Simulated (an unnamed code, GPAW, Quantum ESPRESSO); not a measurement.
# Angle-resolved view of bilayer GaSe, part 5 of 7

Aim: the bands that angle-resolved photoemission would see on bilayer GaSe, and the vacuum level.

From the literature, measured:
- Band energy, valence band maximum against Fermi level, 2 tetralayers: -1.8 eV (ARPES, 60 eV photons; MBE grown on bilayer graphene; 300 K; relative to Fermi level, so depends on doping and band alignment with the graphene substrate). “Tunable Quasiparticle Band Gap in Few Layer GaSe/graphene Van der Waals Heterostructures”, 2017, arxiv:1707.01288.

unnamed code, Quantum ESPRESSO 7.5 and GPAW 26.7.0; DFT, PBE, plane-wave PAW, default files, scalar-relativistic (the session's first sound run).

So far. Step 4 (Layer-resolved bands, DOS and potential): The largest force component on a free atom is 0.083 eV/Å. The relaxation held a dispersion term that this run leaves out, so the two needn't agree; the term doesn't enter the levels. Step 6 (With spin–orbit coupling): The path shows an indirect gap of 1.67 eV (valence top between K and Γ, conduction bottom at Γ). The least direct gap is 1.70 eV.

## Step 9: Projected DOS and spectra

Level of this step: DFT, PBE, plane waves, ultrasoft GBRV pseudopotentials, scalar-relativistic (Quantum ESPRESSO).

projwfc.x splits the states by atom and shell, which the spectra need, since each shell has its own cross section.

Input file projwfc.in:

```
&projwfc
  prefix = 'pes'
  outdir = './tmp'
  filpdos = 'pes'
  ngauss = 0
  degauss = 0.00882
  DeltaE = 0.05
  Emin = -27.72
  Emax = 14.28
/
```

On the command line:

```bash
$ OMP_NUM_THREADS=1 mpirun -n 8 projwfc.x -in projwfc.in > projwfc.out
```

Log:

```text
[banner, memory and clock lines left out]
Program PROJWFC v.7.5 starts

          URL

     ./tmp/pes.save/

     IMPORTANT: XC functional enforced from input :
     Exchange-correlation= PBE
                           (   1   4   3   4   0   0   0)
     Any further DFT definition will be discarded
     Please, verify this is what you really want

     negative rho (up, down):  4.614E-04 0.000E+00

     Gaussian broadening (read from input): ngauss,degauss=   0    0.008820

     Calling projwave ....
     one sub-group per band group will be used

     linear algebra parallelized on   4 procs

  Problem Sizes
  natomwfc =           64
  nx       =           32
  nbnd     =           62
  nkstot   =           19
  npwx     =         1256
  nkb      =          144

     Atomic states used for projection
     (read from pseudopotential files):

     state #   1: atom   1 (Se ), wfc  1 (l=0 m= 1)
     state #   2: atom   1 (Se ), wfc  2 (l=1 m= 1)
     state #   3: atom   1 (Se ), wfc  2 (l=1 m= 2)
     state #   4: atom   1 (Se ), wfc  2 (l=1 m= 3)
     state #   5: atom   2 (Ga ), wfc  1 (l=1 m= 1)
     state #   6: atom   2 (Ga ), wfc  1 (l=1 m= 2)
     state #   7: atom   2 (Ga ), wfc  1 (l=1 m= 3)
     state #   8: atom   2 (Ga ), wfc  2 (l=2 m= 1)
     state #   9: atom   2 (Ga ), wfc  2 (l=2 m= 2)
     state #  10: atom   2 (Ga ), wfc  2 (l=2 m= 3)
     state #  11: atom   2 (Ga ), wfc  2 (l=2 m= 4)
     state #  12: atom   2 (Ga ), wfc  2 (l=2 m= 5)
     state #  13: atom   2 (Ga ), wfc  3 (l=0 m= 1)
     state #  14: atom   2 (Ga ), wfc  4 (l=1 m= 1)
     state #  15: atom   2 (Ga ), wfc  4 (l=1 m= 2)
     state #  16: atom   2 (Ga ), wfc  4 (l=1 m= 3)
     state #  17: atom   3 (Ga ), wfc  1 (l=1 m= 1)
     state #  18: atom   3 (Ga ), wfc  1 (l=1 m= 2)
     state #  19: atom   3 (Ga ), wfc  1 (l=1 m= 3)
     state #  20: atom   3 (Ga ), wfc  2 (l=2 m= 1)
[...]
state #  29: atom   4 (Se ), wfc  1 (l=0 m= 1)
     state #  30: atom   4 (Se ), wfc  2 (l=1 m= 1)
     state #  31: atom   4 (Se ), wfc  2 (l=1 m= 2)
     state #  32: atom   4 (Se ), wfc  2 (l=1 m= 3)
     state #  33: atom   5 (Se ), wfc  1 (l=0 m= 1)
     state #  34: atom   5 (Se ), wfc  2 (l=1 m= 1)
     state #  35: atom   5 (Se ), wfc  2 (l=1 m= 2)
     state #  36: atom   5 (Se ), wfc  2 (l=1 m= 3)
[...]
state #  53: atom   7 (Ga ), wfc  2 (l=2 m= 2)
     state #  54: atom   7 (Ga ), wfc  2 (l=2 m= 3)
     state #  55: atom   7 (Ga ), wfc  2 (l=2 m= 4)
     state #  56: atom   7 (Ga ), wfc  2 (l=2 m= 5)
     state #  57: atom   7 (Ga ), wfc  3 (l=0 m= 1)
     state #  58: atom   7 (Ga ), wfc  4 (l=1 m= 1)
     state #  59: atom   7 (Ga ), wfc  4 (l=1 m= 2)
     state #  60: atom   7 (Ga ), wfc  4 (l=1 m= 3)
     state #  61: atom   8 (Se ), wfc  1 (l=0 m= 1)
     state #  62: atom   8 (Se ), wfc  2 (l=1 m= 1)
     state #  63: atom   8 (Se ), wfc  2 (l=1 m= 2)
     state #  64: atom   8 (Se ), wfc  2 (l=1 m= 3)

 k =   0.0000000000  0.0000000000  0.0000000000
==== e(   1) =   -92.69890 eV ====
     psi = 0.250*[#  18]+0.250*[#  19]+0.250*[#  38]+0.250*[#  39]
    |psi|^2 = 1.000
==== e(   2) =   -92.69890 eV ====
     psi = 0.250*[#  18]+0.250*[#  19]+0.250*[#  38]+0.250*[#  39]
    |psi|^2 = 1.000
==== e(   3) =   -92.69885 eV ====
     psi = 0.250*[#  18]+0.250*[#  19]+0.250*[#  38]+0.250*[#  39]
    |psi|^2 = 1.000
==== e(   4) =   -92.69885 eV ====
     psi = 0.250*[#  18]+0.250*[#  19]+0.250*[#  38]+0.250*[#  39]
    |psi|^2 = 1.000
==== e(   5) =   -92.68188 eV ====
     psi = 0.250*[#   6]+0.250*[#   7]+0.250*[#  50]+0.250*[#  51]
    |psi|^2 = 1.000
==== e(   6) =   -92.68188 eV ====
     psi = 0.250*[#   6]+0.250*[#   7]+0.250*[#  50]+0.250*[#  51]
    |psi|^2 = 1.000
==== e(   7) =   -92.68180 eV ====
     psi = 0.250*[#   6]+0.250*[#   7]+0.250*[#  50]+0.250*[#  51]
    |psi|^2 = 1.000
==== e(   8) =   -92.68180 eV ====
     psi = 0.250*[#   6]+0.250*[#   7]+0.250*[#  50]+0.250*[#  51]
    |psi|^2 = 1.000
==== e(   9) =   -92.65820 eV ====
     psi = 0.440*[#  17]+0.440*[#  37]+0.060*[#   5]+0.060*[#  49]
    |psi|^2 = 1.000
==== e(  10) =   -92.65812 eV ====
     psi = 0.438*[#  17]+0.438*[#  37]+0.062*[#   5]+0.062*[#  49]
    |psi|^2 = 1.000
==== e(  11) =   -92.63550 eV ====
     psi = 0.440*[#   5]+0.440*[#  49]+0.060*[#  17]+0.060*[#  37]
    |psi|^2 = 1.000
==== e(  12) =   -92.63535 eV ====
     psi = 0.438*[#   5]+0.438*[#  49]+0.062*[#  17]+0.062*[#  37]
    |psi|^2 = 1.000
==== e(  13) =   -13.28003 eV ====
     psi = 0.259*[#  20]+0.259*[#  40]+0.231*[#   8]+0.231*[#  52]+0.004*[#  29]
          +0.004*[#  33]+0.003*[#   1]+0.003*[#  61]
    |psi|^2 = 1.000
==== e(  14) =   -13.27967 eV ====
     psi = 0.258*[#  20]+0.258*[#  40]+0.233*[#   8]+0.233*[#  52]+0.003*[#  29]
          +0.003*[#  33]+0.003*[#   1]+0.003*[#  61]+0.001*[#  30]+0.001*[#  34]

    |psi|^2 = 1.000
==== e(  15) =   -13.14970 eV ====
     psi = 0.094*[#  21]+0.094*[#  22]+0.094*[#  41]+0.094*[#  42]+0.074*[#   9]
          +0.074*[#  10]+0.074*[#  53]+0.074*[#  54]+0.053*[#  23]+0.053*[#  24]
          +0.053*[#  43]+0.053*[#  44]+0.028*[#  11]+0.028*[#  12]+0.028*[#  55]
          +0.028*[#  56]
    |psi|^2 = 1.000
==== e(  16) =   -13.14970 eV ====
     psi = 0.094*[#  21]+0.094*[#  22]+0.094*[#  41]+0.094*[#  42]+0.074*[#   9]
          +0.074*[#  10]+0.074*[#  53]+0.074*[#  54]+0.053*[#  23]+0.053*[#  24]
          +0.053*[#  43]+0.053*[#  44]+0.028*[#  11]+0.028*[#  12]+0.028*[#  55]
          +0.028*[#  56]
    |psi|^2 = 1.000
[...]
psi = 0.094*[#  21]+0.094*[#  22]+0.094*[#  41]+0.094*[#  42]+0.074*[#   9]
          +0.074*[#  10]+0.074*[#  53]+0.074*[#  54]+0.053*[#  23]+0.053*[#  24]
          +0.053*[#  43]+0.053*[#  44]+0.028*[#  11]+0.028*[#  12]+0.028*[#  55]
          +0.028*[#  56]
[...]
psi = 0.094*[#  21]+0.094*[#  22]+0.094*[#  41]+0.094*[#  42]+0.074*[#   9]
          +0.074*[#  10]+0.074*[#  53]+0.074*[#  54]+0.053*[#  23]+0.053*[#  24]
          +0.053*[#  43]+0.053*[#  44]+0.028*[#  11]+0.028*[#  12]+0.028*[#  55]
          +0.028*[#  56]
[...]
psi = 0.186*[#  23]+0.186*[#  24]+0.186*[#  43]+0.186*[#  44]+0.045*[#   9]
          +0.045*[#  10]+0.045*[#  53]+0.045*[#  54]+0.019*[#  21]+0.019*[#  22]
          +0.019*[#  41]+0.019*[#  42]
[...]
psi = 0.186*[#  23]+0.186*[#  24]+0.186*[#  43]+0.186*[#  44]+0.045*[#   9]
          +0.045*[#  10]+0.045*[#  53]+0.045*[#  54]+0.019*[#  21]+0.019*[#  22]
          +0.019*[#  41]+0.019*[#  42]
[...]
psi = 0.186*[#  23]+0.186*[#  24]+0.186*[#  43]+0.186*[#  44]+0.045*[#   9]
[...]
+0.014*[#  48]
[...]
+0.002*[#  48]
[...]
+0.008*[#  29]+0.008*[#  33]+0.003*[#  25]+0.003*[#  45]
[...]
psi = 0.005*[#  26]+0.005*[#  46]+0.001*[#  14]+0.001*[#  58]
[...]
+0.001*[#   1]+0.001*[#  30]+0.001*[#  34]+0.001*[#  61]
[...]
k =   0.0000000000  0.0962250449  0.0000000000
[...]
psi = 0.250*[#  18]+0.250*[#  19]+0.250*[#  38]+0.250*[#  39]
[...]
psi = 0.250*[#  18]+0.250*[#  19]+0.250*[#  38]+0.250*[#  39]
[...]
psi = 0.249*[#  18]+0.249*[#  19]+0.249*[#  38]+0.249*[#  39]
[...]
+0.001*[#  26]+0.001*[#  46]+0.001*[#  58]
[...]
+0.018*[#  41]+0.018*[#  42]
[...]
+0.018*[#  41]+0.018*[#  42]
[...]
+0.024*[#  54]+0.001*[#  20]+0.001*[#  40]
[...]
+0.024*[#  54]+0.001*[#  20]+0.001*[#  40]
[...]
+0.006*[#  43]+0.006*[#  44]
[...]
+0.006*[#  43]+0.006*[#  44]
[...]
+0.001*[#  14]+0.001*[#  58]
[...]
+0.002*[#  57]+0.002*[#  25]+0.002*[#  45]
[...]
+0.001*[#  15]+0.001*[#  16]+0.001*[#  59]+0.001*[#  60]
[...]
+0.001*[#  41]+0.001*[#  42]+0.001*[#  43]+0.001*[#  44]
[...]
+0.001*[#  21]+0.001*[#  22]+0.001*[#  41]+0.001*[#  42]
[...]
+0.001*[#  23]+0.001*[#  24]+0.001*[#  43]+0.001*[#  44]
[...]
+0.001*[#   8]+0.001*[#  52]
[...]
+0.001*[#  29]+0.001*[#  33]
[...]
+0.001*[#  26]+0.001*[#  46]
[...]
+0.007*[#  33]+0.005*[#  25]+0.005*[#  45]
[...]
+0.003*[#  16]+0.003*[#  59]+0.003*[#  60]
[...]
+0.001*[#  16]+0.001*[#  59]+0.001*[#  60]
[...]
k =   0.0000000000  0.1924500897  0.0000000000
[...]
+0.003*[#  45]+0.001*[#  13]+0.001*[#  57]
[...]
+0.002*[#  45]+0.001*[#  13]+0.001*[#  57]
[...]
+0.004*[#  29]+0.004*[#  33]+0.004*[#   1]+0.004*[#  61]
[...]
+0.004*[#   1]+0.004*[#  61]+0.004*[#  29]+0.004*[#  33]
[...]
+0.001*[#  16]+0.001*[#  59]+0.001*[#  60]
[...]
+0.001*[#  28]+0.001*[#  47]+0.001*[#  48]
[...]
+0.003*[#  60]+0.002*[#  13]+0.002*[#  57]
[...]
+0.003*[#  47]+0.003*[#  48]+0.001*[#   1]+0.001*[#  61]
[...]
k =   0.0000000000  0.2886751346  0.0000000000
[...]
+0.002*[#  25]+0.002*[#  45]+0.002*[#  55]+0.002*[#  56]
[...]
+0.002*[#  29]+0.002*[#  33]+0.002*[#   1]+0.002*[#  61]
[...]
+0.002*[#   1]+0.002*[#  61]+0.002*[#  29]+0.002*[#  33]
[...]
+0.001*[#   3]+0.001*[#   4]+0.001*[#  63]+0.001*[#  64]
[...]
+0.002*[#  62]+0.001*[#  26]+0.001*[#  46]
[...]
+0.001*[#  28]+0.001*[#  47]+0.001*[#  48]+0.001*[#  62]
[...]
k =   0.0000000000  0.3849001795  0.0000000000
[...]
+0.020*[#   8]+0.020*[#  52]+0.015*[#   1]+0.015*[#  61]
[...]
+0.043*[#  53]+0.043*[#  54]+0
[... cut ...]
]+0.029*[#  34]+0.015*[#   1]+0.015*[#  61]+0.013*[#  31]
[...]
+0.001*[#   1]+0.001*[#  61]
[...]
+0.002*[#   2]+0.002*[#  62]
[...]
+0.001*[#  25]+0.001*[#  45]
[...]
k =   0.1666666667  0.5773502692  0.0000000000
[...]
psi = 0.250*[#   6]+0.250*[#   7]+0.250*[#  50]+0.250*[#  51]
[...]
psi = 0.250*[#   6]+0.250*[#   7]+0.250*[#  50]+0.250*[#  51]
[...]
psi = 0.437*[#  17]+0.437*[#  37]+0.063*[#   5]+0.063*[#  49]
[...]
psi = 0.438*[#  17]+0.438*[#  37]+0.062*[#   5]+0.062*[#  49]
[...]
psi = 0.438*[#   5]+0.438*[#  49]+0.062*[#  17]+0.062*[#  37]
[...]
psi = 0.437*[#   5]+0.437*[#  49]+0.063*[#  17]+0.063*[#  37]
[...]
+0.002*[#  28]+0.002*[#  47]+0.002*[#  48]
[...]
+0.001*[#  28]+0.001*[#  47]+0.001*[#  48]
[...]
+0.001*[#  41]+0.001*[#  42]
[...]
+0.002*[#  53]+0.002*[#  54]
[...]
+0.005*[#  42]
[...]
+0.004*[#  54]
[...]
+0.004*[#  54]
[...]
+0.034*[#  44]
[...]
+0.034*[#  44]
[...]
+0.014*[#  44]
[...]
+0.014*[#  44]
[...]
psi = 0.258*[#   8]+0.258*[#  52]+0.238*[#  20]+0.238*[#  40]
[...]
psi = 0.258*[#   8]+0.258*[#  52]+0.238*[#  20]+0.238*[#  40]
[...]
+0.001*[#  32]+0.001*[#  35]+0.001*[#  36]
[...]
+0.004*[#  13]+0.004*[#  57]
[...]
+0.002*[#  26]+0.002*[#  43]+0.002*[#  44]+0.002*[#  46]
[...]
+0.002*[#  46]
[...]
psi = 0.093*[#  13]+0.093*[#  57]+0.068*[#  25]+0.068*[#  45]+0.068*[#   3]
[...]
+0.002*[#  34]+0.001*[#   1]+0.001*[#  61]
    |psi|^2 = 0.993
==== e(  40) =    -4.60758 eV ====
     psi = 0.081*[#  13]+0.081*[#  57]+0.081*[#  25]+0.081*[#  45]+0.064*[#  31]
[...]
+0.002*[#  33]+0.001*[#   1]+0.001*[#  61]
    |psi|^2 = 0.994
==== e(  41) =    -2.28845 eV ====
     psi = 0.081*[#  31]+0.081*[#  32]+0.081*[#  35]+0.081*[#  36]+0.048*[#  27]
[...]
+0.005*[#   1]+0.005*[#  61]
    |psi|^2 = 0.995
==== e(  42) =    -2.27845 eV ====
     psi = 0.051*[#   3]+0.051*[#   4]+0.051*[#  63]+0.051*[#  64]+0.049*[#  30]
[...]
+0.008*[#   1]+0.008*[#  61]
    |psi|^2 = 0.996
==== e(  43) =    -1.73077 eV ====
     psi = 0.091*[#   3]+0.091*[#   4]+0.091*[#  63]+0.091*[#  64]+0.074*[#  31]
[...]
+0.004*[#  45]+0.001*[#  29]+0.001*[#  33]
    |psi|^2 = 0.996
==== e(  44) =    -1.61799 eV ====
     psi = 0.103*[#   3]+0.103*[#   4]+0.103*[#  63]+0.103*[#  64]+0.051*[#  31]
[...]
+0.005*[#  33]+0.002*[#   1]+0.002*[#  61]
    |psi|^2 = 0.996
==== e(  45) =    -1.47537 eV ====
     psi = 0.110*[#  30]+0.110*[#  34]+0.079*[#  31]+0.079*[#  32]+0.079*[#  35]
[...]
+0.040*[#   2]+0.040*[#  62]+0.026*[#  26]+0.026*[#  46]+0.018*[#  14]
          +0.018*[#  58]+0.014*[#   3]+0.014*[#   4]+0.014*[#  63]+0.014*[#  64]
          +0.013*[#  15]+0.013*[#  16]+0.013*[#  59]+0.013*[#  60]+0.003*[#   1]
          +0.003*[#  61]+0.002*[#  29]+0.002*[#  33]
    |psi|^2 = 0.995
==== e(  46) =    -1.22878 eV ====
     psi = 0.133*[#   2]+0.133*[#  62]+0.062*[#  30]+0.062*[#  34]+0.042*[#   3]
          +0.042*[#   4]+0.042*[#  63]+0.042*[#  64]+0.032*[#  15]+0.032*[#  16]
          +0.032*[#  59]+0.032*[#  60]+0.031*[#  14]+0.031*[#  58]+0.026*[#  26]
          +0.026*[#  46]+0.020*[#  31]+0.020*[#  32]+0.020*[#  35]+0.020*[#  36]
          +0.020*[#  27]+0.020*[#  28]+0.020*[#  47]+0.020*[#  48]+0.008*[#   1]
          +0.008*[#  61]+0.007*[#  29]+0.007*[#  33]+0.002*[#  13]+0.002*[#  57]

    |psi|^2 = 0.995
==== e(  47) =    -0.64179 eV ====
     psi = 0.277*[#   2]+0.277*[#  62]+0.117*[#  30]+0.117*[#
```

Numbers from this step:

```
gap from the DOS mesh                          : 1.675 eV
share of occupied states in no projected shell : 0.0021 of the occupied states in the window
```

(Continued in part 6 of 7.)

[Logs are printed without paths, hosts, clocks, repeated set-up lines and the standing remarks that a program may print on its own settings, such as how far it seeks lower states.]

[Hosts, paths, dates, database ids (printed as entryN), source tags and the programs' standing remarks are cut or masked in the printed files.]

[Maps of the electrostatic potential energy from the unnamed code leave out the sawtooth potential of an applied field or a dipole correction, so their vacuum need not be flat; work functions include it.]
